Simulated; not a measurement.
# PbI2 (P6_3mc): a band-gap study from LDA to G0W0 at the band limit

The study climbs from cheap functionals to G0W0 on PbI2 (P6_3mc) and then asks what each convergence step is worth.

Program: an electronic-structure code. Level of theory: density functionals, hybrids, G0W0, plane waves, PAW. Results are calculated unless marked as measured.

## 1. Set-up

It takes space group P6_3mc (No. 186, hexagonal). Conventional cell: a = 4.557 Å, b = 4.557 Å, c = 13.958 Å, α = 90.00°, β = 90.00°, γ = 120.00°. Pb has 6 I at 3.22 Å nearest. I has 3 Pb at 3.22 Å nearest. I has 3 Pb at 3.22 Å nearest. Farther neighbours and most contacts between anions are not listed.

Structure file:

```cif
data_structure
_symmetry_space_group_name_H-M 'P 1'
_symmetry_Int_Tables_number 1
_cell_length_a 4.5570
_cell_length_b 4.5570
_cell_length_c 13.9580
_cell_angle_alpha 90.000
_cell_angle_beta 90.000
_cell_angle_gamma 120.000
_cell_volume 251.02
loop_
_atom_site_label
_atom_site_type_symbol
_atom_site_fract_x
_atom_site_fract_y
_atom_site_fract_z
_atom_site_occupancy
Pb1 Pb 0.33333 0.66667 0.00000 1
Pb2 Pb 0.66667 0.33333 0.50000 1
I3 I 0.33333 0.66667 0.36700 1
I4 I 0.66667 0.33333 0.86700 1
I5 I 0.00000 0.00000 0.63300 1
I6 I 0.00000 0.00000 0.13300 1
```

The cell and positions come from the Crystallography Open Database and are kept as given unless a step says otherwise. This is not the form that PbI2 usually takes at ambient conditions. Spin-orbit coupling is left out unless a step names it. The default PAW set here is soft_2. Its files were made with PBE.

## 2. LDA bands

Levels along a band path, at the cheap level, show where the edges lie and whether the meshes to come will hold them.

This step: DFT, LDA, plane waves, PAW.

Contents of input.yaml:

```yaml
crystal:
  lattice:
    - [4.557, 0.0, 0.0]
    - [-2.2785, 3.946477765, 0.0]
    - [0.0, 0.0, 13.958]
  atoms:
    - { symbol: Pb, position: [0.3333333333, 0.6666666667, 0.0] }
    - { symbol: Pb, position: [0.6666666667, 0.3333333333, 0.5] }
    - { symbol: I, position: [0.3333333333, 0.6666666667, 0.367] }
    - { symbol: I, position: [0.6666666667, 0.3333333333, 0.867] }
    - { symbol: I, position: [0.0, 0.0, 0.633] }
    - { symbol: I, position: [0.0, 0.0, 0.133] }
kpoints:
  mp_grid: { grid: [6, 6, 2] }
  band_path:
    path:
      - [[0.0, 0.0, 0.0], [0.5, 0.0, 0.0], [0.33333333, 0.33333333, 0.0], [0.0, 0.0, 0.0], [0.0, 0.0, 0.5], [0.5, 0.0, 0.5], [0.33333333, 0.33333333, 0.5], [0.0, 0.0, 0.5]]
      - [[0.5, 0.0, 0.5], [0.5, 0.0, 0.0]]
      - [[0.33333333, 0.33333333, 0.5], [0.33333333, 0.33333333, 0.0]]
    npoints: 10
hamiltonian:
  xc: lda
scf:
  occupations: { method: fermi_dirac, width: 0.02 }
  n_extra_bands: 6
output:
  eigenvalues: true
  write_density: true
  write_potential: true
  elf: true
  volumetric_format: npy
```

Started as:

```bash
$ dft run input.yaml --threads 3 --pin off --max-ram 64512MiB --backend cuda --events-out ev --progress --plain --runs-dir out --devices 1 --max-vram 24GiB  # rebuilt from the run's record
```

Numbers of over 12 decimals in the logs are rounded to 6 here.

Output:

```text
scf.n_extra_bands = 6 over 48 filled bands (N_el = 96.0): the run solves 54 bands
GPUs: using 1 of 1 available (devices: 1).
Engine: dft, x86_64-unknown-linux-gnu
Pseudopotentials: kind: paw
Pseudopotential: Pb, paw, valence charge 14, recommended cutoff 420 eV (normal), Pb.paw
Pseudopotential: I, paw, valence charge 17, recommended cutoff 420 eV (normal), I.paw
Functional definition: SPW92
  exchange = slater_x
  correlation = pw_c
device memory: the entry about to start is reckoned to put 5.2 GiB on a device that reports 57.4 GiB free (of which the cap on the GPU budget leaves the run 24.0 GiB)
GPU FFT provider: cuFFT
GPU libraries: cuBLAS 13.8.2, cuFFT 12.4.0, cuSOLVER 12.3.4
Crystal: 6 atoms, lattice volume = 251.022 Å³
Basis set: ecut = 420 eV, 4937 PW (Γ)
Bands: 54, of which v1, the nominal top of the filled ones, is band 48 counted from 1 (47 counted from 0)
Symmetry: 12 space group operations
Space group: P63mc (ITA 186), of the structure as read, at distance tolerance 6.3e-5 Å
k-points: 14 of 72
Non-local potential: Pb, projectors of the file, l = 0: 2, l = 1: 2, l = 2: 2, l = 3: 2
Non-local potential: I, projectors of the file, l = 0: 2, l = 1: 2, l = 2: 2, l = 3: 2
PAW form: soft (Blöchl's): semilocal exchange-correlation on the pseudo side does not see the compensation charge
PAW frozen core: Pb, regenerated for the run's functional, and the local potential with it (the file was generated under x = pbe(κ = 0.804, μ = 0.219515), c = pbe(β = 0.066725))
PAW frozen core: I, regenerated for the run's functional, and the local potential with it (the file was generated under x = pbe(κ = 0.804, μ = 0.219515), c = pbe(β = 0.066725))
PAW one-centre angular grid: Pb, 590 points (default); XC on 64 Gauss nodes
PAW one-centre angular grid: I, 590 points (default); XC on 64 Gauss nodes
Initial density: superposition of atomic densities (neutral atoms: chi_scale 0, normalization atom), corrected by the library's trained network
Initial wavefunctions: pseudopotential atomic-orbital guess
GPU buffer pool allocated for 98304 grid points (all kernels)
GPU transforms: local potential and band sums: pruned to the plane-wave sphere, on 30×32×96
Functional: x = slater, c = lda
SCF iter   1: F=—  HF=-52631.617100 eV  |F-HF|=—  |Δ(HF+E_count)|=         —  Δρ=4.05e-3  dr2=3.33e-2  ethr=1.77e-3  ⟨swp⟩=8.9  Hψ=3340  notcnv=0
preconditioner: auto → Resta (q_TF=auto, 2.324 Å⁻¹)  ε∞=3.1  [insulator: Δε(μ)=1.998 eV  Ē_g=12.077 eV  σ=0.020 eV  W_gap=1.00  n_scr=52 (ndim 8)  ℏωp=17.5 eV  f_vac=0.120  D(μ)=0.00/eV (n_scr^D=0)  ε∞_Penn≈3.1]
SCF iter   2: F=—  HF=-52631.607467 eV  |F-HF|=—  |Δ(HF+E_count)|=   9.63e-3  Δρ=2.18e-3  dr2=6.69e-3  ethr=3.47e-5  ⟨swp⟩=3.4  Hψ=1336  notcnv=0  defer=25
SCF iter   3: F=—  HF=-52631.606752 eV  |F-HF|=—  |Δ(HF+E_count)|=   7.16e-4  Δρ=3.49e-4  dr2=2.83e-4  ethr=6.97e-6  ⟨swp⟩=2.1  Hψ=1193  notcnv=0  defer=25
SCF iter   4: F=—  HF=-52631.606969 eV  |F-HF|=—  |Δ(HF+E_count)|=   2.18e-4  Δρ=1.04e-4  dr2=3.60e-5  ethr=2.94e-7  ⟨swp⟩=2.0  Hψ=1403  notcnv=0  defer=25
SCF iter   5: F=—  HF=-52631.606970 eV  |F-HF|=—  |Δ(HF+E_count)|=   1.04e-6  Δρ=2.35e-5  dr2=2.08e-6  ethr=3.75e-8  ⟨swp⟩=2.0  Hψ=972  notcnv=0  defer=25
SCF iter   6: F=—  HF=-52631.606971 eV  |F-HF|=—  |Δ(HF+E_count)|=   9.82e-7  Δρ=7.75e-6  dr2=2.69e-7  ethr=2.16e-9  ⟨swp⟩=2.1  Hψ=1316  notcnv=0  defer=25
SCF iter   7: F=-52631.606971 eV  HF=-52631.606971 eV  |F-HF|=8.02e-9  |Δ(HF+E_count)|=   1.25e-7  Δρ=2.35e-6  dr2=3.27e-8  ethr=1.04e-10  ⟨swp⟩=8.5  Hψ=2009  notcnv=0
SCF 1 converged in 7 iterations: F = -52631.606971 eV  dr2 = 3.27e-8
[...]
device memory: the entry about to start is reckoned to put 12.1 GiB on a device that reports 57.4 GiB free (of which the cap on the GPU budget leaves the run 24.0 GiB)
NSCF: frozen V_eff on 93 k-points, pencils in batches of 32, up to order 240
SCF converged after 7 iterations
Free energy (F): -52631.606971 eV
Harris-Foulkes:  -52631.606971 eV  (|F-HF|=8.02e-9)
Internal energy: -52631.606971 eV  (E = F + TS)
E sigma→0 (E₀):  -52631.606971 eV
Fermi energy:    5.872059 eV
--- Per-component energies (eV) ---
  E_band       = -1769.562609
  E_kinetic    = 1332.462769
  E_local      = -11014.980652  (includes V_loc(G=0)·N_el)
  E_nonlocal   = 363.953717
  E_hartree    = 5335.234417
  E_xc         = -947.654499
  E_vxc        = -781.472567  (∫ρ·V_xc dr)
  E_paw        = -38837.951228  (= ΣΔE_a)
  E_vpaw       = -2340.003755  (= ΣTr[D̂ρ^β])
  E_aug_tail   = 0.000309  (compensation charges beyond the density's cutoff)
  E_ewald      = -8865.641237
  E_core_change = 2.969433  (= ΣΔE_core)
  E_smearing   = -0.000000  (= −TS)
  E_closure    = 0.000000  (closes the sum)
  Σ components = -52631.606971   (vs F -52631.606971, Δ=0.00e0)
--- Band table (eV; the first three rows and the last of 14) ---
  k-point 0: bands = [... 44 lower, 4.1120, 4.1157, 4.1157, 4.8564, 6.8877, 7.1381, 7.9427, 7.9427, ... 2 higher]
  k-point 1: bands = [... 44 lower, 4.0476, 4.0476, 4.5634, 4.5634, 7.0138, 7.0138, 7.9916, 7.9916, ... 2 higher]
  k-point 2: bands = [... 44 lower, 4.1730, 4.2325, 4.5185, 4.6826, 7.3646, 7.6644, 8.0634, 8.1708, ... 2 higher]
  k-point 13: bands = [... 44 lower, 3.6817, 3.6817, 4.4486, 4.4486, 8.4663, 8.4663, 8.5255, 8.5255, ... 2 higher]
```

The job ended after 5.3 s (1 × NVIDIA H100 80GB HBM3 (shared by 3 runs) with 3 threads of AMD EPYC 7R13 (Zen 3), shared host; peak memory 1.2 GiB).

Numbers from this step:

```
filled bands         : 48
gap                  : 2.031 eV
valence top at       : Γ
conduction bottom at : Γ
least direct gap     : 2.031 eV
```

The gap is direct, at Γ.

Electronic bands along the path, in eV, zero at the top of the highest nominally filled band:

| point | band 45 | band 46 | band 47 | band 48 | band 49 | band 50 | band 51 | band 52 |
| --- | --- | --- | --- | --- | --- | --- | --- | --- |
| Γ | -0.74 | -0.74 | -0.74 | 0.00 | 2.03 | 2.28 | 3.09 | 3.09 |
| halfway | -0.76 | -0.70 | -0.50 | -0.19 | 2.52 | 3.05 | 3.46 | 3.69 |
| M | -1.05 | -0.90 | -0.77 | -0.68 | 2.70 | 3.14 | 3.57 | 3.87 |
| halfway | -0.97 | -0.89 | -0.48 | -0.46 | 3.26 | 3.37 | 3.59 | 3.63 |
| K | -1.38 | -0.77 | -0.27 | -0.27 | 3.19 | 3.51 | 3.51 | 4.17 |
| halfway | -1.04 | -0.72 | -0.44 | -0.14 | 3.12 | 3.18 | 3.27 | 3.68 |
| Γ | -0.74 | -0.74 | -0.74 | 0.00 | 2.03 | 2.28 | 3.09 | 3.09 |
| halfway | -0.76 | -0.76 | -0.57 | -0.08 | 2.07 | 2.25 | 3.10 | 3.10 |
| A | -0.81 | -0.81 | -0.29 | -0.29 | 2.16 | 2.16 | 3.14 | 3.14 |
| halfway | -0.83 | -0.83 | -0.40 | -0.40 | 2.83 | 2.83 | 3.57 | 3.57 |
| L | -0.95 | -0.95 | -0.58 | -0.58 | 2.85 | 2.85 | 3.79 | 3.79 |
| halfway | -1.07 | -1.07 | -0.39 | -0.39 | 3.24 | 3.24 | 3.73 | 3.73 |
| H | -1.17 | -1.17 | -0.41 | -0.41 | 3.61 | 3.61 | 3.67 | 3.67 |
| halfway | -0.74 | -0.74 | -0.29 | -0.29 | 3.04 | 3.04 | 3.50 | 3.50 |
| A | -0.81 | -0.81 | -0.29 | -0.29 | 2.16 | 2.16 | 3.14 | 3.14 |
| jump to L | -0.95 | -0.95 | -0.58 | -0.58 | 2.85 | 2.85 | 3.79 | 3.79 |
| halfway | -1.09 | -0.82 | -0.80 | -0.56 | 2.73 | 3.04 | 3.63 | 3.93 |
| M | -1.05 | -0.90 | -0.77 | -0.68 | 2.70 | 3.14 | 3.57 | 3.87 |
| jump to H | -1.17 | -1.17 | -0.41 | -0.41 | 3.61 | 3.61 | 3.67 | 3.67 |
| halfway | -1.28 | -0.88 | -0.33 | -0.33 | 3.33 | 3.56 | 3.56 | 4.02 |
| K | -1.38 | -0.77 | -0.27 | -0.27 | 3.19 | 3.51 | 3.51 | 4.17 |

Valence density in the ac plane at fractional y = 0.333, with atoms of Pb and I within 0.2 Å of it. It is the smooth field of the valence electrons, not physical close to the nuclei.

Ten steps, logarithmic in the rise over the least value, from '_' (0 e/Å³) to '@' (12 e/Å³), each cell a mean:
```
..................::........
....____....::--==++==--::..
..______..::--++%%@@@@**==::
..______..::--++%%@@@@**==::
__________..::--==++++--::..
______________....::......__
____________________________
..........__________________
..::::::....______________..
....::............::........
............::--++**++==::..
..______....--**%%%%%%**==::
..______....--++##%%##**==::
..............::======--::..
..::::::....................
..::::::....______________..
__........__________________
____________________________
____________________________
..........__________________
..::::::....______________..
..::::::....______________..
....::......________________
....::......________________
```
Columns run along a (4.6 Å), rows up along c (14.0 Å). Atoms in or near the plane, at fractional coordinates: Pb at (0.67, 0.50), I at (0.67, 0.87).

ELF in the ac plane at fractional y = 0.333, with atoms of Pb and I within 0.2 Å of it. It is the smooth field of the valence electrons, not physical close to the nuclei.

Ten even steps from '_' (0.00) to '@' (0.74), each cell a mean:
```
::::----::::--**##%%%%**==::
--......::++%%@@%%##%%%%@@**
**::__..++@@@@##======##%%@@
##::__..**@@@@##======##@@@@
==..____--##@@@@@@%%%%@@@@%%
__________..==##%%@@%%##++::
::==++==::..____......______
##@@@@@@%%++::__________..==
%%@@@@@@@@##--..______..::++
##%%@@@@##==::::------::::--
--==++==--::--++++==++++==::
..........--++==..____==++==
..........--==++::..::==++--
==**##**==----==++++++==--::
%%@@@@@@%%++::..::::::..::==
%%@@@@@@@@##--..________::**
++######**==::__________..--
__........__________________
::::--::::..______________..
##%%@@%%##++::__________::++
%%@@@@@@@@##==..______..--**
**##%%####++::..________::==
::--------::..____________..
::------::........::....__..
```
Columns run along a (4.6 Å), rows up along c (14.0 Å). Atoms in or near the plane, at fractional coordinates: Pb at (0.67, 0.50), I at (0.67, 0.87).

## 3. LDA+SOC

The many-body steps leave out spin-orbit coupling, so its effect is taken from a two-component run, with twice the bands.

This step: DFT, LDA with spin-orbit coupling, plane waves, PAW.

input.yaml, the sections that differ from step 2:

```yaml
kpoints:
  mp_grid: { grid: [6, 6, 2] }
  band_path:
    path:
      - [0.0, 0.0, 0.0]
      - [0.5, 0.0, 0.0]
      - [0.33333333, 0.33333333, 0.0]
      - [0.0, 0.0, 0.5]
      - [0.5, 0.0, 0.5]
      - [0.33333333, 0.33333333, 0.5]
    npoints: 1
scf:
  occupations: { method: fixed }
  n_extra_bands: 12
magnetization:
  noncollinear: true
  spin_orbit: true
output:
  eigenvalues: true
# crystal, hamiltonian: as in step 2
```

Output:

```text
[...]
GPUs: using 1 of 1 available (devices: 1).
[...]
non-collinear run that drives no moment, with spin-orbit: no starting moment large enough to seed its density (crystal.atoms[].spin), no starting occupations that ask for one, no magnetisation constraint and no magnetic field, so the semilocal B_xc is pinned to zero
[...]
GPU FFT provider: cuFFT
[...]
k-point 0: bands = [... 92 lower, 4.4273, 4.4273, 5.0160, 5.0160, 6.2847, 6.2847, 6.4487, 6.4487, ... 8 higher]
  k-point 1: bands = [... 92 lower, 4.7577, 4.7577, 4.7577, 4.7577, 6.3717, 6.3717, 6.3717, 6.3717, ... 8 higher]
  k-point 2: bands = [... 92 lower, 4.6553, 4.6797, 4.7871, 4.8279, 6.7466, 6.7803, 6.9888, 7.0490, ... 8 higher]
  k-point 13: bands = [... 92 lower, 4.5089, 4.5089, 4.5132, 4.5132, 7.8493, 7.8493, 7.8732, 7.8732, ... 8 higher]
[key lines of the parts left out:]
SCF converged after 8 iterations
Magnetization: |M| = 0.0000 μB,  M = (+0.0000, +0.0000, +0.0000) μB
Free energy (F): -52716.655834 eV
Fermi energy:    5.015975 eV
```

It took 6.5 s on 1 × NVIDIA H100 80GB HBM3 (shared by 3 runs) with 3 threads; peak memory 1.2 GiB; 8.6 s of CPU time.

Numbers from this step:

| Quantity | Value |
| --- | --- |
| gap | 1.269 eV |
| valence top at | Γ |
| conduction bottom at | Γ |
| least direct gap | 1.269 eV |

The gap stands −0.76 eV against LDA.

## 4. HSE06

The screened hybrid is the usual rung above semilocal functionals: a quarter of exact exchange, cut off beyond a few ångström.

This step: DFT, HSE06, plane waves, PAW.

input.yaml: that of step 3 with these lines changed.

```diff
@@ -24,9 +24,6 @@
 hamiltonian:
-  xc: lda
+  xc: hse06
 scf:
   occupations: { method: fixed }
-  n_extra_bands: 12
-magnetization:
-  noncollinear: true
-  spin_orbit: true
+  n_extra_bands: 6
 output:
```

Output:

```text
[...]
GPUs: using 1 of 1 available (devices: 1).
[...]
davidson cushion auto → on  (no smearing: the cushion is to keep the highest requested band from converging to the state above it; pin scf.eigensolver.cushion to override)
[...]
GPU FFT provider: cuFFT
GPU libraries: cuBLAS 13.8.2, cuFFT 12.4.0, cuSOLVER 12.3.4
Crystal: 6 atoms, lattice volume = 251.022 Å³
Basis set: ecut = 420 eV, 4937 PW (Γ)
[...]
E sigma→0 (E₀):  -53894.466419 eV
Fermi energy:    4.682177 eV
[...]
--- Band table (eV; the first three rows and the last of 14) ---
  k-point 0: bands = [... 44 lower, 3.7294, 3.7294, 3.7805, 4.6822, 7.5959, 7.7951, 8.5700, 8.5700, ... 2 higher]
  k-point 1: bands = [... 44 lower, 3.6606, 3.6606, 4.3651, 4.3651, 7.6931, 7.6931, 8.6210, 8.6210, ... 2 higher]
  k-point 2: bands = [... 44 lower, 3.7931, 3.8786, 4.3139, 4.4860, 8.0523, 8.3300, 8.7411, 8.8095, ... 2 higher]
  k-point 13: bands = [... 44 lower, 3.3012, 3.3012, 4.2528, 4.2528, 9.1463, 9.1463, 9.2118, 9.2118, ... 2 higher]
[key lines of the parts left out:]
Free energy (F): -53894.466419 eV
```

It took 34 s on 1 × NVIDIA H100 80GB HBM3 (shared by 3 runs) with 3 threads; peak memory 2 GiB.

This step gave:

- gap: 2.914 eV
- valence top at: Γ
- conduction bottom at: Γ
- least direct gap: 2.914 eV

The gap stands +0.88 eV against LDA.

## 5. PBE0

PBE0 keeps its quarter of exact exchange at all distances, which suits crystals with ε∞ near 4 best.

This step: DFT, PBE0, plane waves, PAW.

input.yaml: that of step 4 with these lines changed.

```diff
@@ -24,3 +24,3 @@
 hamiltonian:
-  xc: hse06
+  xc: pbe0
 scf:
```

Output:

```text
[...]
GPUs: using 1 of 1 available (devices: 1).
[...]
GPU FFT provider: cuFFT
GPU libraries: cuBLAS 13.8.2, cuFFT 12.4.0, cuSOLVER 12.3.4
Crystal: 6 atoms, lattice volume = 251.022 Å³
Basis set: ecut = 420 eV, 4937 PW (Γ)
Bands: 54, of which v1, the nominal top of the filled ones, is band 48 counted from 1 (47 counted from 0)
Symmetry: 12 space group operations
[...]
k-points: 14 of 72
[...]
E sigma→0 (E₀):  -53884.811073 eV
Fermi energy:    4.353970 eV
[...]
--- Band table (eV; the first three rows and the last of 14) ---
  k-point 0: bands = [... 44 lower, 3.3800, 3.3800, 3.4158, 4.3540, 7.9036, 8.1119, 8.8990, 8.8990, ... 2 higher]
  k-point 1: bands = [... 44 lower, 3.3081, 3.3081, 4.0258, 4.0258, 8.0047, 8.0047, 8.9526, 8.9526, ... 2 higher]
  k-point 2: bands = [... 44 lower, 3.4419, 3.5223, 3.9710, 4.1485, 8.3684, 8.6591, 9.0759, 9.1443, ... 2 higher]
  k-point 13: bands = [... 44 lower, 2.9333, 2.9333, 3.9031, 3.9031, 9.4902, 9.4902, 9.5577, 9.5577, ... 2 higher]
[key lines of the parts left out:]
Free energy (F): -53884.811073 eV
```

It took 31 s on 1 × NVIDIA H100 80GB HBM3 (shared by 3 runs) with 3 threads; peak memory 2 GiB; 68 s of CPU time.

This step gave:

- gap: 3.550 eV
- valence top at: Γ
- conduction bottom at: Γ
- least direct gap: 3.550 eV

The gap stands +1.52 eV against LDA.

(Continued in part 2 of 3.)

[Paths, hosts, dates, memory and timing lines, banners, echoed tables and standing remarks are left out of the program output.]

[Logs are printed without paths, hosts, clocks, repeated set-up lines and the standing remarks that a program may print on its own settings, such as how far it seeks lower states.]

[Runs of the session that timed out or met a known fault of the program may be left out.]

[Cells called generated may have been cut or substituted from an entry of the Crystallography Open Database or the Materials Project.]

[Hosts, paths, dates, database ids (printed as entryN), source tags and the programs' standing remarks are cut or masked in the printed files.]
